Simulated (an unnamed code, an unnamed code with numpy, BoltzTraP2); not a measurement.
# Strain and the band edges of MgO

Aim: how do the band edges of MgO move and split under small strains? The cell was relaxed beforehand at this level; its volume lies 0.5 % over that of the starting entry.

Calculated with the unnamed code; DFT PBEsol, scalar-relativistic, plane waves, PAW.

This is a report of a sequence of runs, with most program output left out.

### Step 1. Starting point

It takes space group P6_3mc (No. 186, hexagonal). The conventional cell has a = 3.303 Å, b = 3.303 Å, c = 5.020 Å, α = 90.00°, β = 90.00°, γ = 120.00°. Nearest to Mg lie 4 O at 1.98 to 1.99 Å. Nearest to O lie 4 Mg at 1.98 to 1.99 Å. Farther neighbours and most contacts between anions are not listed.

Structure file:

```cif
data_structure
_symmetry_space_group_name_H-M 'P6_3mc'
_symmetry_Int_Tables_number 186
_cell_length_a 3.3028
_cell_length_b 3.3028
_cell_length_c 5.0203
_cell_angle_alpha 90.000
_cell_angle_beta 90.000
_cell_angle_gamma 120.000
_cell_volume 47.43
loop_
_atom_site_label
_atom_site_type_symbol
_atom_site_symmetry_multiplicity
_atom_site_Wyckoff_symbol
_atom_site_fract_x
_atom_site_fract_y
_atom_site_fract_z
_atom_site_occupancy
Mg1 Mg 2 b 0.33333 0.66667 0.00371 1
O1 O 2 b 0.33333 0.66667 0.40089 1
```

### Step 2. Tighter thresholds

The runs that follow take small differences, which need a base closer to rest than an ordinary relaxation gives.

input.yaml reads:

```yaml
crystal:
  lattice:
    - [3.3028376601, -2.882e-07, 0.0]
    - [-1.6514185804, 2.8603414623, 0.0]
    - [0.0, 0.0, 5.0202808591]
  atoms:
    - { symbol: Mg, position: [0.3333333333, 0.6666666667, 0.0037134154] }
    - { symbol: Mg, position: [0.6666666667, 0.3333333333, 0.5037134154] }
    - { symbol: O, position: [0.3333333333, 0.6666666667, 0.4008865846] }
    - { symbol: O, position: [0.6666666667, 0.3333333333, 0.9008865846] }
kpoints:
  mp_grid: { grid: [9, 9, 6] }
hamiltonian:
  xc: pbesol
scf:
  occupations: { method: fixed }
output:
  forces: true
  stress: true
  eigenvalues: true
relax:
  adjacent_minimum: "off"
  f_tol: 0.001
  max_steps: 60
  cell: { stress_tol: 0.01 }
```

The run is started by

```console
dft run input.yaml --threads 2 --pin off --max-ram 5120MiB --backend cpu --events-out ev --progress --plain --runs-dir out
```

It took 17 s on 2 threads of Arm Neoverse V2, shared host; peak memory 0.35 GiB.

Little changed from the start: no atom moved by 0.005 Å and no cell edge by 0.1 %.

Numbers from this step:

```
free energy                         : -4951.2784 eV
pressure                            : 4.76e-4 GPa
energy per atom                     : -1237.8196 eV
volume per atom                     : 11.86 Å³
VBM k                               : 0, 0, 0
CBM k                               : 0, 0, 0
gap on the ground-state mesh        : 3.358 eV
direct gap on the ground-state mesh : 3.358 eV
```

### Step 3. Effective masses

The curvature is taken from levels at small steps around each extremum, in 13 directions and at two step lengths.

input.yaml reads:

```yaml
crystal:
  lattice:
    - [3.3026049224, -2.882e-07, 0.0]
    - [-1.6513022116, 2.8601399056, 0.0]
    - [0.0, 0.0, 5.0215875908]
  atoms:
    - { symbol: Mg, position: [0.3333333333, 0.6666666667, 0.0037979935] }
    - { symbol: Mg, position: [0.6666666667, 0.3333333333, 0.5037979935] }
    - { symbol: O, position: [0.3333333333, 0.6666666667, 0.4008020065] }
    - { symbol: O, position: [0.6666666667, 0.3333333333, 0.9008020065] }
kpoints:
  mp_grid: { grid: [9, 9, 6] }
hamiltonian:
  xc: pbesol
scf:
  occupations: { method: gaussian, width: 0.01 }
  n_extra_bands: 10
output:
  eigenvalues: true
  eigenstates:
    kpoints:
      - [0.0, 0.0, 0.0]
      - [0.004205007, -0.002102503, 0.0]
      - [0.0, 0.003641643, 0.0]
      - [0.0, 0.0, 0.006393684]
      - [0.002973389, 0.001088336, 0.0]
      - [0.002973389, -0.004061725, 0.0]
      - [0.002973389, -0.001486694, 0.004521017]
      - [0.002973389, -0.001486694, -0.004521017]
      [... 151 more points cut here ...]
checkpoint:
  read: start.run
  write: ck
  compress: false
  write_wavefunctions: false
  write_every: 100000
```

It took 8.6 s on 2 threads; peak memory 0.33 GiB; 17 s of CPU time.

This step gave:

- free energy: -4951.2785 eV
- gap: 3.358 eV
- least direct gap at the extrema: 3.358 eV

Principal masses from central differences at 0.008 and 0.03 1/Å; none where several bands meet, where no mass tensor could be fitted or where the gap at the point is too small for a parabola. Band extrema:

```tsv
band	point	k1	k2	k3	valleys in the zone	degeneracy	E - E_VBM (eV)	direct gap there (eV)	m1 (m_e)	m2 (m_e)	m3 (m_e)	DOS mass of one valley (m_e)	conductivity mass (m_e)	non-parabolicity (1/eV)
conduction	Γ	0	0	0	1	1	3.358	3.358	0.329	0.34	0.34	0.336	0.336	-
valence	Γ	0	0	0	1	1	0	3.358	0.353	2.94	3.48	1.53	0.866	-
valence	H	0.3333	0.3333	-0.5	2	2	-0.3743	8.711	-	-	-	-	-	-
```

The refined gap is 3.358 eV, within a few meV of the value on the ground-state mesh.

### Step 4. Strained cell: uniform, +0.5 %

Uniform scaling of the cell gives the volume potentials and the stiffness against it.

The cell differs from the one that the last finished run ended in (a 3.303 → 3.319 Å, b 3.303 → 3.319 Å, c 5.022 → 5.047 Å).

input.yaml reads:

```yaml
crystal:
  lattice:
    - [3.319117947, -2.897e-07, 0.0]
    - [-1.6595587227, 2.8744406051, 0.0]
    - [0.0, 0.0, 5.0466955287]
  atoms:
    - { symbol: Mg, position: [0.3333333333, 0.6666666667, 0.0037979935] }
    - { symbol: Mg, position: [0.6666666667, 0.3333333333, 0.5037979935] }
    - { symbol: O, position: [0.3333333333, 0.6666666667, 0.4008020065] }
    - { symbol: O, position: [0.6666666667, 0.3333333333, 0.9008020065] }
kpoints:
  mp_grid: { grid: [6, 6, 4] }
hamiltonian:
  xc: pbesol
scf:
  occupations: { method: gaussian, width: 0.01 }
  n_extra_bands: 7
output:
  forces: true
  stress: true
  eigenvalues: true
  eigenstates: { kpoints: [[0.0, 0.0, 0.0], [0.0, 0.0, 0.0]] }
  write_potential: true
  volumetric_format: npy
relax:
  adjacent_minimum: "off"
  f_tol: 0.002
  max_steps: 30
```

Elapsed: 3.1 s, on 2 threads; peak memory 0.3 GiB; 5.9 s of CPU time.

Hardly anything moved in the relaxation; the energy changed by under 0.2 meV an atom.

A gap read on the k-mesh alone can miss the band edges.

From the run's Fermi level; bands 1 to 16 are filled. Levels at the listed points:

```tsv
k1	k2	k3	band 14 (eV)	band 15 (eV)	band 16 (eV)	band 17 (eV)	band 18 (eV)	band 19 (eV)
0	0	0	-2.029	-2.029	-1.641	1.641	6.644	8.398
0	0	0	-2.029	-2.029	-1.641	1.641	6.644	8.398
```

The pressure is -1.74 GPa.

### Step 5. Strained cell: uniform, -0.5 %

The opposite sign, so that central differences cancel the even orders.

The cell differs from the one that the last finished run ended in (a 3.319 → 3.286 Å, b 3.319 → 3.286 Å, c 5.047 → 4.996 Å).

input.yaml: that of step 4 with these lines changed.

```diff
@@ -2,5 +2,5 @@
   lattice:
-    - [3.319117947, -2.897e-07, 0.0]
-    - [-1.6595587227, 2.8744406051, 0.0]
-    - [0.0, 0.0, 5.0466955287]
+    - [3.2860918978, -2.868e-07, 0.0]
+    - [-1.6430457005, 2.845839206, 0.0]
+    - [0.0, 0.0, 4.9964796528]
   atoms:
```

Wall time 3.1 s (2 threads); peak memory 0.3 GiB; 5.8 s of CPU time.

Hardly anything moved in the relaxation; the energy changed by under 0.2 meV an atom.

From the run's Fermi level; bands 1 to 16 are filled. Levels at the listed points:

```tsv
k1	k2	k3	band 14 (eV)	band 15 (eV)	band 16 (eV)	band 17 (eV)	band 18 (eV)	band 19 (eV)
0	0	0	-2.127	-2.127	-1.719	1.719	6.785	8.55
0	0	0	-2.127	-2.127	-1.719	1.719	6.785	8.55
```

The pressure is 1.86 GPa.

### Step 6. Strained cell: along x, +0.5 %

A stretch along x gives the potentials and stresses for that axis.

The cell differs from the one that the last finished run ended in (a 3.286 → 3.319 Å, b 3.286 → 3.307 Å, c 4.996 → 5.022 Å).

input.yaml: that of step 5 with these lines changed.

```diff
@@ -2,5 +2,5 @@
   lattice:
-    - [3.2860918978, -2.868e-07, 0.0]
-    - [-1.6430457005, 2.845839206, 0.0]
-    - [0.0, 0.0, 4.9964796528]
+    - [3.319117947, -2.882e-07, 0.0]
+    - [-1.6595587227, 2.8601399056, 0.0]
+    - [0.0, 0.0, 5.0215875908]
   atoms:
```

The job ended after 6.7 s (2 threads; peak memory 0.33 GiB).

Hardly anything moved in the relaxation; the energy changed by under 0.2 meV an atom.

From the run's Fermi level; bands 1 to 16 are filled. Levels at the listed points:

```tsv
k1	k2	k3	band 14 (eV)	band 15 (eV)	band 16 (eV)	band 17 (eV)	band 18 (eV)	band 19 (eV)
0	0	0	-2.078	-2.059	-1.662	1.662	6.689	8.461
0	0	0	-2.078	-2.059	-1.662	1.662	6.689	8.461
```

### Step 7. Strained cell: along x, -0.5 %

The same strain reversed: the difference of the two runs gives the linear term.

The cell differs from the one that the last finished run ended in (a 3.319 → 3.286 Å, b 3.307 → 3.298 Å, γ 120.1 → 119.9°).

input.yaml: that of step 6 with these lines changed.

```diff
@@ -2,4 +2,4 @@
   lattice:
-    - [3.319117947, -2.882e-07, 0.0]
-    - [-1.6595587227, 2.8601399056, 0.0]
+    - [3.2860918978, -2.882e-07, 0.0]
+    - [-1.6430457005, 2.8601399056, 0.0]
     - [0.0, 0.0, 5.0215875908]
```

The job ended after 6.4 s (2 threads; peak memory 0.33 GiB; 12 s of CPU time).

Hardly anything moved in the relaxation; the energy changed by under 0.2 meV an atom.

From the run's Fermi level; bands 1 to 16 are filled. Levels at the listed points:

```tsv
k1	k2	k3	band 14 (eV)	band 15 (eV)	band 16 (eV)	band 17 (eV)	band 18 (eV)	band 19 (eV)
0	0	0	-2.096	-2.078	-1.697	1.697	6.739	8.487
0	0	0	-2.096	-2.078	-1.697	1.697	6.739	8.487
```

### Step 8. Strained cell: along z, +0.5 %

A stretch along z gives the potentials and stresses for that axis.

The cell differs from the one that the last finished run ended in (a 3.286 → 3.303 Å, c 5.022 → 5.047 Å; other edges change by under 0.2 %).

input.yaml: that of step 7 with these lines changed.

```diff
@@ -2,5 +2,5 @@
   lattice:
-    - [3.2860918978, -2.882e-07, 0.0]
-    - [-1.6430457005, 2.8601399056, 0.0]
-    - [0.0, 0.0, 5.0215875908]
+    - [3.3026049224, -2.882e-07, 0.0]
+    - [-1.6513022116, 2.8601399056, 0.0]
+    - [0.0, 0.0, 5.0466955287]
   atoms:
```

The job ended after 3.8 s (2 threads; peak memory 0.3 GiB).

From the run's Fermi level; bands 1 to 16 are filled. Levels at the listed points:

```tsv
k1	k2	k3	band 14 (eV)	band 15 (eV)	band 16 (eV)	band 17 (eV)	band 18 (eV)	band 19 (eV)
0	0	0	-2.047	-2.047	-1.677	1.677	6.694	8.424
0	0	0	-2.047	-2.047	-1.677	1.677	6.694	8.424
```

### Step 9. Strained cell: along z, -0.5 %

The cell differs from the one that the last finished run ended in (c 5.047 → 4.996 Å).

input.yaml: that of step 8 with these lines changed.

```diff
@@ -4,3 +4,3 @@
     - [-1.6513022116, 2.8601399056, 0.0]
-    - [0.0, 0.0, 5.0466955287]
+    - [0.0, 0.0, 4.9964796528]
   atoms:
```

Elapsed: 3.8 s, on 2 threads; peak memory 0.3 GiB; 7.2 s of CPU time.

From the run's Fermi level; bands 1 to 16 are filled. Levels at the listed points:

```tsv
k1	k2	k3	band 14 (eV)	band 15 (eV)	band 16 (eV)	band 17 (eV)	band 18 (eV)	band 19 (eV)
0	0	0	-2.108	-2.108	-1.683	1.683	6.735	8.524
0	0	0	-2.108	-2.108	-1.683	1.683	6.735	8.524
```

### Step 10. Deformation potentials

Levels of different cells share no zero. Differences between bands need none; single edges are taken against the potential at the nuclei and a deep semicore band.

This step: DFT PBEsol, scalar-relativistic, plane waves, PAW (unnamed code with numpy post-processing).

Numbers from this step:

```yaml
modulus_for_uniform_scaling_voigt: 119.9 GPa
conduction_volume_potential: -1.155 eV, from the deepest semicore band
valence_volume_potential: 3.994 eV, from the deepest semicore band
longitudinal_constants: 190.8, 190.8, 105.4 GPa, along x, y and z of the run's Cartesian frame, ions relaxed
effective_acoustic_potentials: 1.52, 4.49 eV, electrons and holes, as the scattering model takes them: the volume part, with a shear part where a uniaxial potential or b and d were obtained; below cubic symmetry the r.m.s. over the strain directions that were run, each counted once
bulk_modulus: 104.2 GPa
volume_deformation_potential_of_the_gap: -5.148 eV, dE_gap/dlnV
pressure_coefficient_of_the_gap: 20.5 meV/GPa
```

Central differences at +-0.005; hydro per unit volume strain; mean over a degenerate set; potential at the nuclei: smooth potential under a Gaussian of 0.2 Å, mean over atoms; neither reference gives absolute potentials. Deformation, by row:

```tsv
strain	band	point	kx (Å⁻¹)	ky (Å⁻¹)	kz (Å⁻¹)	dE/d(strain), from the electrostatic potential at the nuclei (eV)	the same from the deepest semicore band (eV)	lowest branch less the mean (eV)	highest branch less the mean (eV)
hydro	conduction	Γ	0	0	0	-3.127	-1.155	-	-
hydro	valence	Γ	0	0	0	2.021	3.994	-	-
xx	conduction	Γ	0	0	0	-2.939	-0.723	-	-
xx	valence	Γ	0	0	0	4.091	6.307	-	-
zz	conduction	Γ	0	0	0	-3.495	-2.021	-	-
zz	valence	Γ	0	0	0	-2.228	-0.754	-	-
```

One per cent more volume, by uniform scaling, moves the gap of 3.36 eV by -51 meV.

### Step 11. Results

```json
{
  "modulus for uniform scaling (Voigt)": "119.9 GPa",
  "conduction volume potential": "-1.155 eV, from the deepest semicore band",
  "valence volume potential": "3.994 eV, from the deepest semicore band",
  "longitudinal constants": "190.8, 190.8, 105.4 GPa, along x, y and z of the run's Cartesian frame, ions relaxed",
  "effective acoustic potentials": "1.52, 4.49 eV, electrons and holes, as the scattering model takes them: the volume part, with a shear part where a uniaxial potential or b and d were obtained; below cubic symmetry the r.m.s. over the strain directions that were run, each counted once",
  "bulk modulus": "104.2 GPa",
  "volume deformation potential of the gap": "-5.148 eV, dE_gap/dlnV",
  "pressure coefficient of the gap": "20.5 meV/GPa"
}
```

What this shows: The gap changes by -5.15 eV per unit of uniform volume strain, and by 20 meV per GPa of hydrostatic pressure. Uniform shrinking of the cell opens the gap. Pressure strains the axes unevenly, so the pressure coefficient follows from the strain along each axis and is not the volume potential over the bulk modulus. Differences between bands need no reference. Shifts of a single edge depend on the reference, and neither one used here is absolute. Heavy hole masses rest on level differences of a few meV, which the changing plane-wave count disturbs at this cutoff; they can be off by a quarter. Below cubic symmetry pressure strains the axes unequally, so the pressure coefficient is built from the potentials along the axes and differs from −a/B.

[Launcher and loader lines and one remark on files are left out of these logs.]

[Logs are printed without paths, hosts, clocks, repeated set-up lines and the standing remarks that a program may print on its own settings, such as how far it seeks lower states.]

[Hosts, paths, dates, database ids (printed as entryN), source tags and the programs' standing remarks are cut or masked in the printed files.]
